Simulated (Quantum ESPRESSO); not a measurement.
**Collinear magnetic orders of DyAl with Quantum ESPRESSO**

Does DyAl prefer parallel or opposed moments, or none?

Main program and level: Quantum ESPRESSO 7.5; PBE with U = 6 eV on Dy f (atomic projectors); plane waves with SSSP 1.3 efficiency PBE potentials, no spin-orbit coupling.

**1. Set-up**

The structure is cubic, space group Pm-3m (No. 221). Conventional cell: a = 3.584 Å, b = 3.584 Å, c = 3.584 Å, α = 90.00°, β = 90.00°, γ = 90.00°. Nearest to Dy lie 8 Al at 3.10 Å. Nearest to Al lie 8 Dy at 3.10 Å. Farther neighbours are not listed.

The cell comes from Materials Project 2023-11-01, a database of computed structures, and need not be the stable phase.

**2. Run 1, typed as ferro +**

The signs are those of the starting moments on the seeded atoms, the atoms that are given a moment.

pw.in

```
&CONTROL
  calculation = 'scf'
  prefix = 'pwscf'
  outdir = './tmp'
  pseudo_dir = './pseudo'
  disk_io = 'nowf'
  tprnfor = .true.
  tstress = .true.
/
&SYSTEM
  ibrav = 0
  nat = 2
  ntyp = 2
  ecutwfc = 50
  ecutrho = 400
  nbnd = 21
  occupations = 'smearing'
  smearing = 'fd'
  degauss = 0.00734986
  nspin = 2
  starting_magnetization(1) = 0.25
  starting_magnetization(2) = 0
/
&ELECTRONS
  conv_thr = 4d-09
  electron_maxstep = 150
  mixing_beta = 0.3
/
ATOMIC_SPECIES
Dy    162.5000 Dy.paw.z_20.atompaw.wentzcovitch.v1.2.upf
Al     26.9815 Al.pbe-n-kjpaw_psl.1.0.0.UPF
CELL_PARAMETERS angstrom
   3.5835634000    0.0000000000    0.0000000000
   0.0000000000    3.5835634000    0.0000000000
   0.0000000000    0.0000000000    3.5835634000
ATOMIC_POSITIONS crystal
Dy      0.5000000000    0.5000000000    0.5000000000
Al      0.0000000000    0.0000000000    0.0000000000
K_POINTS automatic
8 8 8 0 0 0
HUBBARD {atomic}
U Dy-4f 6.0000
```

Command:

```bash
OMP_NUM_THREADS=1 mpirun -n 2 pw.x -nk 2 -in pw.in > pw.out
```

Log:

```text
Program PWSCF v.7.5 starts

     file Dy.paw.z_20.atompaw.wentzcovitch.v1.2.upf: wavefunction(s)  6S 0P 5D 0D 4F 0F renormalized
     file Al.pbe-n-kjpaw_psl.1.0.0.UPF: wavefunction(s)  3S 3P renormalized
     Message from routine setup:
     using ibrav=0 with symmetry is DISCOURAGED, use correct ibrav instead

     K-points division:     npool     =       2
     Subspace diagonalization in iterative solution of the eigenvalue problem:

     G-vector sticks info
     --------------------
     sticks:   dense  smooth     PW     G-vecs:    dense   smooth      PW
     Sum        1465     733    225                41923    14795    2553

     Using Slab Decomposition

     bravais-lattice index     =            0
     lattice parameter (alat)  =       6.7720  a.u.
     unit-cell volume          =     310.5574 (a.u.)^3
     number of atoms/cell      =            2
     number of atomic types    =            2
     number of electrons       =        23.00
     number of Kohn-Sham states=           21
     kinetic-energy cutoff     =      50.0000  Ry
     charge density cutoff     =     400.0000  Ry
     scf convergence threshold =      4.0E-09
     mixing beta               =       0.3000
     number of iterations used =            8  plain     mixing
     Exchange-correlation= SLA  PW   PBX  PBC
                           (   1   4   3   4   0   0   0)
     Hubbard projectors: atomic
     Hubbard parameters of DFT+U (Dudarev formulation) in eV:
     U(Dy-4f) =  6.0000

     Internal variables: lda_plus_u =T, lda_plus_u_kind = 0

     Internal variables: orbital_resolved =F, hub_pot_fix =F, apply_U = F

     celldm(1)=   6.771953  celldm(2)=   0.000000  celldm(3)=   0.000000
     celldm(4)=   0.000000  celldm(5)=   0.000000  celldm(6)=   0.000000

     crystal axes: (cart. coord. in units of alat)
               a(1) = (   1.000000   0.000000   0.000000 )
               a(2) = (   0.000000   1.000000   0.000000 )
               a(3) = (   0.000000   0.000000   1.000000 )

     reciprocal axes: (cart. coord. in units 2 pi/alat)
               b(1) = (  1.000000  0.000000  0.000000 )
               b(2) = (  0.000000  1.000000  0.000000 )
               b(3) = (  0.000000  0.000000  1.000000 )

     PseudoPot. # 1 for Dy read from file:
     Dy.paw.z_20.atompaw.wentzcovitch.v1.2.upf
     Pseudo is Projector augmented-wave + core cor, Zval = 20.0
     Generated using ATOMPAW code
     Shape of augmentation charge: BESSEL
     Using radial grid of 1112 points,  8 beta functions with:
                l(1) =   0
                l(2) =   0
                l(3) =   1
                l(4) =   1
                l(5) =   2
                l(6) =   2
                l(7) =   3
                l(8) =   3
     Q(r) pseudized with 0 coefficients

     PseudoPot. # 2 for Al read from file:
     Al.pbe-n-kjpaw_psl.1.0.0.UPF
     Pseudo is Projector augmented-wave + core cor, Zval =  3.0
     Generated using "atomic" code by A. Dal Corso  v.5.1
     Shape of augmentation charge: PSQ
     Using radial grid of 1135 points,  6 beta functions with:
                l(1) =   0
                l(2) =   0
                l(3) =   1
                l(4) =   1
                l(5) =   2
                l(6) =   2
     Q(r) pseudized with 0 coefficients

     atomic species   valence    mass     pseudopotential
     Dy               20.00   162.50000     Dy( 1.00)
     Al                3.00    26.98150     Al( 1.00)

     Starting magnetic structure
     atomic species   magnetization
     Dy              0.250
     Al              0.000

     48 Sym. Ops., with inversion, found

   Cartesian axes

     site n.     atom                  positions (alat units)
         1        Dy     tau(   1) = (   0.5000000   0.5000000   0.5000000  )
         2        Al     tau(   2) = (   0.0000000   0.0000000   0.0000000  )

     number of k points=    35  Fermi-Dirac smearing, width (Ry)=  0.0073
                       cart. coord. in units 2pi/alat
        k(    1) = (   0.0000000   0.0000000   0.0000000), wk =   0.0019531
        k(    2) = (   0.0000000   0.0000000   0.1250000), wk =   0.0117188
        k(    3) = (   0.0000000   0.0000000   0.2500000), wk =   0.0117188
        k(    4) = (   0.0000000   0.0000000   0.3750000), wk =   0.0117188
        k(    5) = (   0.0000000   0.0000000  -0.5000000), wk =   0.0058594
        [... 30 further k-points ...]

     Dense  grid:    41923 G-vectors     FFT dimensions: (  45,  45,  45)

     Smooth grid:    14795 G-vectors     FFT dimensions: (  32,  32,  32)

     Generating pointlists ...
     new r_m :   0.3572 (alat units)  2.4192 (a.u.) for type    1
     new r_m :   0.3572 (alat units)  2.4192 (a.u.) for type    2

     Initial potential from superposition of free atoms

     starting charge      22.9939, renormalised to      23.0000

     STARTING HUBBARD OCCUPATIONS:

     =================== HUBBARD OCCUPATIONS ===================
     ------------------------ ATOM    1 ------------------------
     Tr[ns(  1)] (up, down, total) =   7.00000  2.00000  9.00000
     Atomic magnetic moment for atom   1 =   5.00000
     [... lines left out ...]
     Number of occupied Hubbard levels =    9.0000

     Atomic wfc used for Hubbard projectors are NOT orthogonalized

     Starting wfcs are   36 randomized atomic wfcs
     Checking if some PAW data can be deallocated...

     Self-consistent Calculation

     iteration #  1     ecut=    50.00 Ry     beta= 0.30
     Davidson diagonalization with overlap
     ethr =  1.00E-02,  avg # of iterations =  3.8

     =================== HUBBARD OCCUPATIONS ===================
     ------------------------ ATOM    1 ------------------------
     Tr[ns(  1)] (up, down, total) =   7.00991  2.74503  9.75494
     Atomic magnetic moment for atom   1 =   4.26487
     [... lines left out ...]
     Number of occupied Hubbard levels =    9.7549

     Threshold (ethr) on eigenvalues was too large:
     Diagonalizing with lowered threshold

     Davidson diagonalization with overlap
     ethr =  8.34E-04,  avg # of iterations =  2.4

     total energy              =    -816.34895165 Ry
     estimated scf accuracy    <       0.17707718 Ry

     total magnetization       =     4.77 Bohr mag/cell
     absolute magnetization    =     4.78 Bohr mag/cell

     iteration #  2     ecut=    50.00 Ry     beta= 0.30
     Davidson diagonalization with overlap
     ethr =  7.70E-04,  avg # of iterations =  2.4

     total energy              =    -816.33755474 Ry
     estimated scf accuracy    <       2.68860317 Ry

     total magnetization       =     7.37 Bohr mag/cell
     absolute magnetization    =     7.39 Bohr mag/cell

     iteration #  3     ecut=    50.00 Ry     beta= 0.30
     Davidson diagonalization with overlap
     ethr =  7.70E-04,  avg # of iterations =  1.2

     total energy              =    -816.48116539 Ry
     estimated scf accuracy    <       0.15630540 Ry

     total magnetization       =     5.09 Bohr mag/cell
     absolute magnetization    =     5.16 Bohr mag/cell

     [... further iterations left out ...]

     iteration # 24     ecut=    50.00 Ry     beta= 0.30
     Davidson diagonalization with overlap
     ethr =  7.66E-09,  avg # of iterations =  1.1

     total energy              =    -816.70323903 Ry
     estimated scf accuracy    <       0.00000018 Ry

     total magnetization       =     4.41 Bohr mag/cell
     absolute magnetization    =     4.47 Bohr mag/cell

     iteration # 25     ecut=    50.00 Ry     beta= 0.30
     Davidson diagonalization with overlap
     ethr =  7.90E-10,  avg # of iterations =  2.6

     total energy              =    -816.70323917 Ry
     estimated scf accuracy    <       0.00000001 Ry

     total magnetization       =     4.41 Bohr mag/cell
     absolute magnetization    =     4.46 Bohr mag/cell

     iteration # 26     ecut=    50.00 Ry     beta= 0.30
     Davidson diagonalization with overlap
     ethr =  6.22E-11,  avg # of iterations =  4.0

     total energy              =    -816.70323924 Ry
     estimated scf accuracy    <       0.00000006 Ry

     total magnetization       =     4.41 Bohr mag/cell
     absolute magnetization    =     4.46 Bohr mag/cell

     iteration # 27     ecut=    50.00 Ry     beta= 0.30
     Davidson diagonalization with overlap
     ethr =  6.22E-11,  avg # of iterations =  2.0

     Magnetic moment per site  (integrated on atomic sphere of radius R)
     atom   1 (R=0.357)  charge= 18.0490  magn=  4.4014
     atom   2 (R=0.357)  charge=  2.0720  magn= -0.0257

     End of self-consistent calculation

     =================== HUBBARD OCCUPATIONS ===================
     ------------------------ ATOM    1 ------------------------
     Tr[ns(  1)] (up, down, total) =   6.99225  2.61682  9.60908
     Atomic magnetic moment for atom   1 =   4.37543
     [... lines left out ...]
     Number of occupied Hubbard levels =    9.6091

     [... lines left out ...]
     the Fermi energy is    11.2464 ev

!    total energy              =    -816.70323925 Ry
     total all-electron energy =     -1262.846021 Ry
     estimated scf accuracy    <          4.1E-10 Ry
     smearing contrib. (-TS)   =      -0.00989405 Ry
     internal energy E=F+TS    =    -816.69334520 Ry

     The total energy is F=E-TS. E is the sum of the following terms:
     one-electron contribution =    -193.24506731 Ry
     hartree contribution      =     106.79328771 Ry
     xc contribution           =     -30.72079568 Ry
     ewald contribution        =    -185.57230325 Ry
     Hubbard energy            =       0.07873363 Ry
     one-center paw contrib.   =    -514.02720030 Ry

     total magnetization       =     4.41 Bohr mag/cell
     absolute magnetization    =     4.46 Bohr mag/cell

     convergence has been achieved in  27 iterations

     Forces acting on atoms (cartesian axes, Ry/au):

     atom    1 type  1   force =     0.00000000    0.00000000    0.00000000
     atom    2 type  2   force =     0.00000000    0.00000000    0.00000000

     Total force =     0.000000     Total SCF correction =     0.000000

     Computing stress (Cartesian axis) and pressure

          total   stress  (Ry/bohr**3)                   (kbar)     P=       66.56
   0.00045246   0.00000000   0.00000000           66.56        0.00        0.00
   0.00000000   0.00045246   0.00000000            0.00       66.56        0.00
   0.00000000   0.00000000   0.00045246            0.00        0.00       66.56

=------------------------------------------------------------------------------=
   JOB DONE.
=------------------------------------------------------------------------------=
```

Wall time 96 s (2 MPI ranks of Intel Xeon Platinum 8488C (Sapphire Rapids), shared host); peak memory 0.6 GiB.

Spin moment in the atom's sphere by atom:

```csv
atom,spin moment in the atom's sphere (μB)
Dy1,4.40
Al2,-0.03
```

Read from the output:

```
smearing term TS       : 0.1346 eV
pressure               : 6.656 GPa
magnetization          : 4.407 μB
absolute magnetization : 4.464 μB
final state            : ferromagnetic
```

Spin density in the ac plane at fractional y = 0.000, with atoms of Al within 0.2 Å of it.

Ten even steps from '0' (-7.22 × 1e-3 e/Å³) to '9' (1.21 × 1e-3 e/Å³), each cell a mean:
```
15545788864562
66446899865456
54457899875445
45567999986554
66788999998766
88899999999888
89999988999998
88999988999998
77889999999887
56678999987765
44567899986544
65456899875445
56546789865465
05645788864561
```
Columns run along a (3.6 Å), rows up along c (3.6 Å). Atoms in or near the plane, at fractional coordinates: Al at (0.00, 0.00).

Valence density in the ac plane at fractional y = 0.000, with atoms of Al within 0.2 Å of it. It is the smooth field of the valence electrons, not physical close to the nuclei.

Ten even steps from '_' (0.09 e/Å³) to '@' (0.41 e/Å³), each cell a mean:
```
##....----::....::----::__**
____::--::::......::--::____
..::----::........::::--::::
------::....______..::::----
--::::....__________..::::--
::......______________....::
......________________......
......________________......
::::....____________....::::
----::....________....::::--
------::....____....::------
__..----::........::----::..
::__..----::......::--::__..
@@::__----::....::----..__##
```
Columns run along a (3.6 Å), rows up along c (3.6 Å). Atoms in or near the plane, at fractional coordinates: Al at (0.00, 0.00).

(Part 1 of 3 ends here.)

[Logs and program files are shortened in this print: banners, set-up blocks, solver, clock and traceback lines can be left out without a mark of their own.]

[Logs are printed without paths, hosts, clocks, repeated set-up lines and the standing remarks that a program may print on its own settings, such as how far it seeks lower states.]

[Hosts, paths, dates, database ids (printed as entryN), source tags and the programs' standing remarks are cut or masked in the printed files.]

[Where a cell is said to come from a database of computed structures, the database is the Materials Project.]
